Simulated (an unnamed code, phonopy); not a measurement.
Computed results, one entry a study.

Quasi-harmonic thermodynamics of Be2C (Fm-3m). It takes space group Fm-3m (No. 225, cubic). Conventional cell: a = 4.268 Å, b = 4.268 Å, c = 4.268 Å, α = 90.00°, β = 90.00°, γ = 90.00°. Be has 4 C at 1.85 Å nearest. Nearest to C lie 8 Be at 1.85 Å. Farther neighbours are not listed. The calculation used DFT LDA, scalar-relativistic, plane waves, PAW in the unnamed code and phonopy 4.10.0, with cutoff 550 eV, 12×12×12 k-mesh, fixed occupations, highest temperature 1200 K, menu sort converge, 4×4×4 q-mesh in one of its runs. The settings of these figures are LDA, 550 eV, k 12×12×12, q 4×4×4, the volume expansion coefficient at 298 K is 19.74 1e-6/K and the C_P at 298 K is 12.63 J/mol-atom/K. The entropy at 298 K is 6.279 J/mol-atom/K and the isothermal bulk modulus at 298 K is 206.5 GPa. The Grüneisen parameter at 298 K is 1.294 and the volume at 298 K is 6.604 Å³/atom. The principal linear expansion coefficients at 298 K are 6.581, 6.581, 6.581 1e-6/K. It took 6 runs, 6.4 min in all on 4 threads of Arm Neoverse V1, shared host (the runs of this entry). Near room temperature Be2C expands by 19.7 × 10⁻⁶/K in volume by LDA, with C_P = 12.6 J/(mol K) per mole of atoms and B_T = 207 GPa. C_P at room temperature is 51 % of the classical 3R an atom, so the stiffest modes are still partly frozen out. The database entry behind the starting cell differs from later determinations by our own check (0.1 to 0.3 % short, probably kX units). The program's warnings: phonon interpolation lacks quadrupole term and thermal expansion settings.

[Hosts, paths, dates, database ids (printed as entryN), source tags and the programs' standing remarks are cut or masked in the printed files.]

[A step with changed settings may run another functional than the one named; its input shows which.]
